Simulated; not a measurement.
# The valence band of ZnCu as photoemission sees it, part 3 of 3

What would valence photoemission of ZnCu look like, and what sets its shape?

DFT, LDA, plane-wave PAW, default files, scalar-relativistic (the session's first sound run).

So far. Step 3 (With RPBE): Of the bands kept, 2 cross the Fermi level on this path. Step 4 (With PBEsol): Of the bands kept, 2 cross the Fermi level on this path.

**6. Another volume**

This step: DFT, LDA, plane-wave PAW, default files, scalar-relativistic.

A changed volume shows how band widths and levels follow the bond length.

The cell differs from the one that the last finished run ended in (a 2.945 → 2.905 Å, b 2.945 → 2.905 Å, c 2.945 → 2.905 Å).

The input, input.yaml:

```yaml
crystal:
  lattice:
    - [2.9051978236, 0.0, 0.0]
    - [0.0, 2.9051978236, 0.0]
    - [0.0, 0.0, 2.9051978236]
  atoms:
    - { symbol: Zn, position: [0.5, 0.5, 0.5] }
    - { symbol: Cu, position: [0.0, 0.0, 0.0] }
kpoints:
  mp_grid: { grid: [14, 14, 14] }
  band_path:
    path:
      - [[0.0, 0.0, 0.0], [0.0, 0.5, 0.0], [0.5, 0.5, 0.0], [0.0, 0.0, 0.0], [0.5, 0.5, 0.5], [0.0, 0.5, 0.0]]
      - [[0.5, 0.5, 0.5], [0.5, 0.5, 0.0]]
    npoints: 15
scf:
  occupations: { method: fermi_dirac, width: 0.05 }
  n_extra_bands: 8
hamiltonian:
  xc: lda
  pseudopotentials: { kind: paw }
output:
  forces: true
  stress: true
  dos:
    projected: true
    de: 0.05
    e_range: [-30, 12]
    nscf_kmesh: { grid: [22, 22, 22] }
  fatbands: true
```

Run with:

```
dft run input.yaml --threads 2 --pin off --max-ram 4096MiB --backend cpu --events-out ev --progress --plain --runs-dir out
```

Numbers of over 12 decimals in the logs are rounded to 6 here.

The program printed:

```text
[...]
Crystal: 2 atoms, lattice volume = 24.520 Å³
Basis set: ecut = 420 eV, 461 PW (Γ)
Bands: 24, of which v1, the nominal top of the filled ones, is band 16 counted from 1 (15 counted from 0)
Symmetry: 48 space group operations
[...]
k-points: 120 of 2744
[...]
SCF iter   1: F=—  HF=-9802.186862 eV  |F-HF|=—  |Δ(HF+E_count)|=         —  Δρ=1.55e-2  dr2=2.61e-2  ethr=1.77e-3  ⟨swp⟩=5.5  Hψ=12047  notcnv=0  defer=10
[...]
SCF iter   6: F=-9802.180809 eV  HF=-9802.180809 eV  |F-HF|=2.36e-9  |Δ(HF+E_count)|=   1.18e-7  Δρ=3.91e-6  dr2=1.76e-9  ethr=3.23e-10  ⟨swp⟩=7.5  Hψ=12601  notcnv=0
SCF 1 converged in 6 iterations: F = -9802.180809 eV  dr2 = 1.76e-9
[...]
SCF converged after 6 iterations
Free energy (F): -9802.180809 eV
[...]
Internal energy: -9802.178111 eV  (E = F + TS)
E sigma→0 (E₀):  -9802.179460 eV
Entropy (-TS):   -0.002698 eV (-1.349 meV/atom)
Fermi energy:    14.879603 eV
[...]
--- Stress (GPa, compression-positive) ---
       -5.234304      -0.000000       0.000000
       -0.000000      -5.234304      -0.000000
       -0.000000       0.000000      -5.234304
  P = ⅓ Tr σ = -5.2343 GPa (-52.343 kbar)
--- Band table (eV; the first three rows and the last of 120) ---
  k-point 0: bands = [... 12 lower, 12.0447, 12.0447, 12.0447, 21.1223, 21.1223, 21.1223, 26.4768, 26.4768, ... 4 higher]
  k-point 1: bands = [... 12 lower, 12.0100, 12.0100, 12.0402, 20.2477, 21.2699, 21.2699, 26.5247, 26.9367, ... 4 higher]
  k-point 2: bands = [... 12 lower, 11.9158, 11.9158, 12.0278, 18.5177, 21.7017, 21.7017, 26.6698, 27.2261, ... 4 higher]
  k-point 119: bands = [... 12 lower, 12.3229, 12.3229, 18.8176, 19.2953, 19.2953, 19.2953, 19.5297, 19.5297, ... 4 higher]
```

Run time: 6.9 s. Hardware: 2 threads of Arm Neoverse V1, shared host; peak memory 0.36 GiB; 13 s of CPU time.

Numbers from this step:

* free energy: -9802.1808 eV
* energy at zero smearing: -9802.1795 eV
* smearing term TS: 0.002698 eV
* Fermi energy: 14.88 eV
* pressure: -5.234 GPa
* share of occupied states in no projected shell: 0.0306 of the occupied states in the window
* DOS at the Fermi level: 0.4899 states/eV/cell

The electronic bands at the labelled points (eV, zero at the Fermi level; # counts the bands kept):

```csv
point,#8,#9,#10,#11,#12,#13,#14,#15
Γ,-3.71,-2.82,-2.82,-2.82,6.26,6.26,6.26,11.62
0.53 of the way,-3.71,-3.17,-3.17,-2.87,0.58,8.18,8.18,12.30
X,-3.86,-3.42,-3.42,-2.91,-2.05,11.96,11.96,12.54
0.47 of the way,-3.58,-3.21,-3.01,-2.94,-2.00,6.08,6.65,12.71
M,-2.97,-2.97,-2.56,-2.02,-2.02,1.90,2.19,14.19
0.47 of the way,-3.50,-3.40,-3.17,-2.91,1.21,2.86,9.76,10.52
Γ,-3.71,-2.82,-2.82,-2.82,6.26,6.26,6.26,11.62
0.47 of the way,-3.59,-3.18,-3.18,-3.14,3.24,3.24,4.31,12.95
R,-4.51,-2.54,-2.54,3.96,4.43,4.43,4.43,4.67
0.47 of the way,-3.86,-3.18,-2.88,-1.29,-1.22,6.20,6.38,6.76
X,-3.86,-3.42,-3.42,-2.91,-2.05,11.96,11.96,12.54
jump to R,-4.51,-2.54,-2.54,3.96,4.43,4.43,4.43,4.67
0.53 of the way,-4.00,-3.10,-2.55,0.15,0.15,2.23,2.63,9.53
M,-2.97,-2.97,-2.56,-2.02,-2.02,1.90,2.19,14.19
```

Of the projections kept (Zn s, Zn d, Cu s, Cu d, not projected), the largest for each band there; the rest of the weight can lie on other orbitals:

```csv
point,#8,#9,#10,#11,#12,#13,#14,#15
Γ,Cu d 0.94,Cu d 0.98,Cu d 0.98,Cu d 0.98,not projected 1.00,not projected 1.00,not projected 1.00,not projected 1.00
X,Cu d 1.00,Cu d 1.00,Cu d 1.00,Cu d 1.00,Cu d 0.74,not projected 1.00,not projected 1.00,not projected 1.00
M,Cu d 0.94,Cu d 0.94,Cu d 1.00,not projected 1.00,not projected 1.00,Zn s 0.79,Cu s 0.89,not projected 1.00
Γ,Cu d 0.94,Cu d 0.98,Cu d 0.98,Cu d 0.98,not projected 1.00,not projected 1.00,not projected 1.00,not projected 1.00
R,Cu d 0.97,Cu d 1.00,Cu d 1.00,Zn s 0.99,not projected 0.99,not projected 0.99,not projected 0.99,not projected 0.97
X,Cu d 1.00,Cu d 1.00,Cu d 1.00,Cu d 1.00,Cu d 0.74,not projected 1.00,not projected 1.00,not projected 1.00
```

The two runs compared:

```csv
quantity,this run,base run,difference
DOS at the Fermi level (states/eV/cell),0.4899,0.5039,-0.0140
```

Of the bands kept, 2 cross the Fermi level on this path.

**7. Other settings**

This step: DFT, LDA, plane-wave PAW, default files, scalar-relativistic; changed: basis.ecutwfc = "200 eV".

Other settings are tried.

input.yaml, the sections that differ from step 6:

```yaml
crystal:
  lattice:
    - [2.945, 0.0, 0.0]
    - [0.0, 2.945, 0.0]
    - [0.0, 0.0, 2.945]
  atoms:
    - { symbol: Zn, position: [0.5, 0.5, 0.5] }
    - { symbol: Cu, position: [0.0, 0.0, 0.0] }
kpoints:
  mp_grid: { grid: [14, 14, 14] }
output:
  forces: true
  stress: true
  dos:
    projected: true
    de: 0.05
    e_range: [-30, 12]
    nscf_kmesh: { grid: [22, 22, 22] }
basis:
  ecutwfc: "200 eV"
# scf, hamiltonian: as in step 6
```

The program printed:

```text
Warning: basis.ecutwfc = 200 eV is below the records' recommended 420 eV, and the density's cutoff is lower with it unless basis.ecutrho_ratio is high enough to keep the records' density cutoff: compare with a run at a higher cutoff
[...]
Crystal: 2 atoms, lattice volume = 25.542 Å³
Basis set: ecut = 200 eV, 171 PW (Γ)
Bands: 24, of which v1, the nominal top of the filled ones, is band 16 counted from 1 (15 counted from 0)
Symmetry: 48 space group operations
[...]
k-points: 120 of 2744
[...]
SCF iter   1: F=—  HF=-9784.976440 eV  |F-HF|=—  |Δ(HF+E_count)|=         —  Δρ=1.89e-1  dr2=3.77e0  ethr=1.77e-3  ⟨swp⟩=3.2  Hψ=9976  notcnv=0
[...]
SCF iter   7: F=-9780.226136 eV  HF=-9780.226136 eV  |F-HF|=5.50e-8  |Δ(HF+E_count)|=   6.25e-7  Δρ=2.11e-5  dr2=6.72e-8  ethr=3.23e-10  ⟨swp⟩=6.1  Hψ=11766  notcnv=0
SCF 1 converged in 7 iterations: F = -9780.226136 eV  dr2 = 6.72e-8
[...]
SCF converged after 7 iterations
Free energy (F): -9780.226136 eV
[...]
Internal energy: -9780.223240 eV  (E = F + TS)
E sigma→0 (E₀):  -9780.224688 eV
Entropy (-TS):   -0.002896 eV (-1.448 meV/atom)
Fermi energy:    13.500648 eV
[...]
--- Stress (GPa, compression-positive) ---
      -10.282649       0.000000       0.000000
        0.000000     -10.282649       0.000000
        0.000000       0.000000     -10.282649
  P = ⅓ Tr σ = -10.2826 GPa (-102.826 kbar)
--- Band table (eV; the first three rows and the last of 120) ---
  k-point 0: bands = [... 12 lower, 9.3938, 9.3938, 9.3938, 20.0171, 20.0171, 20.0171, 25.1131, 25.1131, ... 4 higher]
  k-point 1: bands = [... 12 lower, 9.3832, 9.3832, 9.3974, 19.1059, 20.1450, 20.1450, 25.1714, 25.4931, ... 4 higher]
  k-point 2: bands = [... 12 lower, 9.2561, 9.2975, 9.2975, 17.3535, 20.5488, 20.5488, 25.3470, 25.7082, ... 4 higher]
  k-point 119: bands = [... 12 lower, 10.0261, 10.0261, 17.2722, 17.8699, 17.8699, 17.8699, 18.3142, 18.3142, ... 4 higher]
```

The job ended after 3.6 s (2 threads; peak memory 0.29 GiB).

Residual by cycle:

cycle, log10 residual and a bar from the least value:
```
        1        0.6 ##############################
        2       -0.9 ########################
        3       -1.9 #####################
        4       -3.1 ################
        5       -4.4 ###########
        6       -5.6 ######
        7       -7.2
```

The run finished with changed settings (basis.ecutwfc = "200 eV"); it serves as a test.

Side by side:

```csv
quantity,this run,sound run,difference
free energy (eV),-9780.2,-9802.1,21.9
energy at zero smearing (eV),-9780.2,-9802.1,21.9
smearing term TS (eV),0.0028955,0.0028949,5.8e-7
Fermi energy (eV),13.501,14.102,-0.602
gap by band count (eV),-9.4397,-8.1337,-1.31
pressure (GPa),-10.283,-9.9302,-0.352
share of occupied states in no projected shell (of the occupied states in the window),0.028,0.0303,-0.0023
DOS at the Fermi level (states/eV/cell),0.4511,0.5039,-0.0528
```

One result that differs is the gap by band count, -9.44 eV against -8.13 eV.

**8. Other settings: scf.mixing.preconditioner = "kerker_dos"**

This step: DFT, LDA, plane-wave PAW, default files, scalar-relativistic; changed: scf.mixing.preconditioner = "kerker_dos".

Some settings are changed to see whether the read-outs move.

Changes to input.yaml since step 7:

```diff
@@ -13,2 +13,3 @@
   n_extra_bands: 8
+  mixing: { preconditioner: kerker_dos }
 hamiltonian:
@@ -24,3 +25 @@
     nscf_kmesh: { grid: [22, 22, 22] }
-basis:
-  ecutwfc: "200 eV"
```

The program printed:

```text
[...]
Crystal: 2 atoms, lattice volume = 25.542 Å³
Basis set: ecut = 420 eV, 485 PW (Γ)
Bands: 24, of which v1, the nominal top of the filled ones, is band 16 counted from 1 (15 counted from 0)
Symmetry: 48 space group operations
[...]
k-points: 120 of 2744
[...]
SCF iter   1: F=—  HF=-9802.138037 eV  |F-HF|=—  |Δ(HF+E_count)|=         —  Δρ=1.56e-2  dr2=2.78e-2  ethr=1.77e-3  ⟨swp⟩=5.6  Hψ=12082  notcnv=0  defer=11
[...]
SCF iter   7: F=-9802.131807 eV  HF=-9802.131807 eV  |F-HF|=1.54e-9  |Δ(HF+E_count)|=   5.64e-9  Δρ=3.56e-6  dr2=1.88e-9  ethr=1.19e-10  ⟨swp⟩=2.5  Hψ=9028  notcnv=0
SCF 1 converged in 7 iterations: F = -9802.131807 eV  dr2 = 1.88e-9
[...]
SCF converged after 7 iterations
Free energy (F): -9802.131807 eV
[...]
Internal energy: -9802.128913 eV  (E = F + TS)
E sigma→0 (E₀):  -9802.130360 eV
Entropy (-TS):   -0.002895 eV (-1.447 meV/atom)
Fermi energy:    14.102180 eV
[...]
--- Stress (GPa, compression-positive) ---
       -9.930063       0.000000       0.000000
       -0.000000      -9.930063      -0.000000
        0.000000       0.000000      -9.930063
  P = ⅓ Tr σ = -9.9301 GPa (-99.301 kbar)
--- Band table (eV; the first three rows and the last of 120) ---
  k-point 0: bands = [... 12 lower, 11.3464, 11.3464, 11.3464, 20.2095, 20.2095, 20.2095, 25.4510, 25.4510, ... 4 higher]
  k-point 1: bands = [... 12 lower, 11.3145, 11.3145, 11.3426, 19.3437, 20.3509, 20.3509, 25.4993, 25.8036, ... 4 higher]
  k-point 2: bands = [... 12 lower, 11.2278, 11.2278, 11.3319, 17.6427, 20.7650, 20.7650, 25.6437, 25.9938, ... 4 higher]
  k-point 119: bands = [... 12 lower, 11.6150, 11.6150, 17.7500, 18.4295, 18.4295, 18.4295, 18.6290, 18.6290, ... 4 higher]
```

It took 6.4 s on 2 threads; peak memory 0.36 GiB.

This step gave:

| Item | Value |
| --- | --- |
| free energy | -9802.1318 eV |
| energy at zero smearing | -9802.1304 eV |
| smearing term TS | 0.002895 eV |
| Fermi energy | 14.10 eV |
| pressure | -9.930 GPa |
| share of occupied states in no projected shell | 0.0303 of the occupied states in the window |
| DOS at the Fermi level | 0.5039 states/eV/cell |

The DOS has structure finer than the step of the table below, so its rows give means over 1 eV, whole bins alone (the curve runs from -11.8 to 12.0 eV). Peaks (eV: height): total -7.4: 14.8, -3.5: 8.17, -3.2: 8.58, -2.8: 13.8; Zn 3d -7.4: 14.2; Cu 3d -3.5: 7.69, -3.2: 8.21, -2.8: 13.3; Cu 4s -7.8: 0.484, -3.8: 0.260, -1.8: 0.245, 2.8: 0.181; Zn 4s -7.9: 0.333, -5.0: 0.392, -1.0: 0.104, 2.5: 0.194.

* holds the states left over by the projection beside any projected weight of its own, shared among the starred shells. Table of DOS by E, zero at the Fermi level; means over each step; values in states/eV/cell:

```csv
E (eV),total,Zn 3d,Cu 3d,Cu 4s,Zn 4s,Cu 4p*,Zn 4p*
-11,0,0,0,0,0,0,0
-10,0.0889,3.7e-4,1.1e-4,0.0485,0.0394,2.4e-4,1.6e-4
-9,0.237,0.0152,0.00219,0.114,0.104,8.2e-4,3.9e-4
-8,4.60,4.04,0.123,0.218,0.209,0.00781,0.00645
-7,5.78,5.46,0.119,0.0832,0.106,0.00760,0.00679
-6,0.500,0.107,0.0804,0.145,0.156,0.00561,0.00494
-5,0.906,0.0967,0.427,0.0852,0.269,0.0145,0.0138
-4,2.84,0.0993,2.43,0.156,0.0639,0.0455,0.0452
-3,6.29,0.117,5.96,0.0555,0.0717,0.0434,0.0431
-2,0.797,0.0147,0.448,0.141,0.0836,0.0549,0.0548
-1,0.682,0.0119,0.191,0.155,0.102,0.111,0.111
0,0.506,0.00711,0.0737,0.0948,0.0862,0.122,0.122
1,0.369,0.00367,0.0300,0.0557,0.0577,0.111,0.111
2,0.447,0.00462,0.0330,0.0888,0.125,0.0977,0.0977
3,0.699,0.00687,0.0328,0.166,0.174,0.160,0.160
4,0.690,0.00438,0.0169,0.112,0.115,0.221,0.221
5,0.684,0.00275,0.0103,0.0740,0.0773,0.260,0.260
6,0.745,0.00190,0.00673,0.0566,0.0451,0.318,0.318
7,0.760,0.00142,0.00435,0.0385,0.0235,0.346,0.346
8,0.732,0.00103,0.00285,0.0226,0.0125,0.347,0.347
9,0.698,7.2e-4,0.00187,0.0133,0.00664,0.338,0.338
10,0.667,5.0e-4,0.00122,0.00809,0.00363,0.327,0.327
11,0.653,3.6e-4,8.2e-4,0.00518,0.00194,0.322,0.322
```

The free energy moves by 0.0 meV an atom against the base run, the DOS at the Fermi level from 0.50 to 0.50 states/eV.

**9. Outcome**

```json
{
 "least gap on the mesh and the path": "under 0.05 eV or none",
 "strongest listed peak within 13 eV of the zero, at 1486.7 eV": "7.4 eV binding, mostly Zn 3d",
 "strongest listed peak within 13 eV of the zero, at 21.2 eV": "2.9 eV binding, mostly Cu 3d",
 "Zn 3d centre of the filled part": "-7.31 eV (10.0 states an atom)",
 "Cu 3d centre of the filled part": "-3.33 eV (9.8 states an atom)",
 "LDA (7.7 s on 2 threads)": "no clear gap, highest Al Kα peak within 13 eV at 7.4 eV (Zn 3d)",
 "RPBE (7 s on 2 threads)": "no clear gap, highest Al Kα peak within 13 eV at 7.3 eV (Zn 3d)",
 "PBEsol (7.4 s on 2 threads)": "no clear gap, highest Al Kα peak within 13 eV at 7.3 eV (Zn 3d)",
 "all-electron datasets (29 s on 2 threads)": "no clear gap, highest Al Kα peak within 13 eV at 7.4 eV (Zn 3d)",
 "volume × 0.96 (6.9 s on 2 threads)": "no clear gap, highest Al Kα peak within 13 eV at 7.5 eV (Zn 3d)",
 "other settings #2 (6.4 s on 2 threads)": "no clear gap, highest Al Kα peak within 13 eV at 7.4 eV (Zn 3d)"
}
```

ZnCu is without a gap at the base level, and its valence spectrum changes with photon energy as the shells' cross sections do. At 21.2 eV the valence spectrum has its highest listed peaks within 10.8 eV at 2.9 eV (Cu 3d), 3.1 eV (Cu 3d), 3.5 eV (Cu 3d) and 7.4 eV (Zn 3d). At 1486.7 eV the valence spectrum has its highest listed peaks within 11.4 eV at 2.9 eV (Cu 3d), 3.1 eV (Cu 3d), 3.5 eV (Cu 3d) and 7.4 eV (Zn 3d). The shell named is the one with most of the intensity, cross sections included, not always the one with most states there. In the main run, from 1486.7 eV towards hard X-rays the Zn 4s share grows by 22 points, as its cross section falls more slowly with photon energy than those of the shells it gains on. At 21.2 eV the area is led by Cu 3d (67 %), at 8047.8 eV by Zn 3d (34 %). These are Kohn–Sham levels; self-energy shifts and satellites are missing. Semilocal functionals underbind filled localised shells, so the Zn 3d and Cu 3d peak should lie deeper in a measurement, and spin–orbit coupling splits d and f lines of heavy atoms. Each run has its own recipe for the spectra (widths, photon energies, in some runs the light), so peak heights and places can differ between runs for that reason too.

[Logs are printed without paths, hosts, clocks, repeated set-up lines and the standing remarks that a program may print on its own settings, such as how far it seeks lower states.]

[Hosts, paths, dates, database ids (printed as entryN), source tags and the programs' standing remarks are cut or masked in the printed files.]

[Maps of the electrostatic potential energy from the program leave out the sawtooth potential of an applied field or a dipole correction, so their vacuum need not be flat; work functions include it.]

[Peak lists hold at most the 14 tallest peaks of each spectrum; further lines can be left out.]
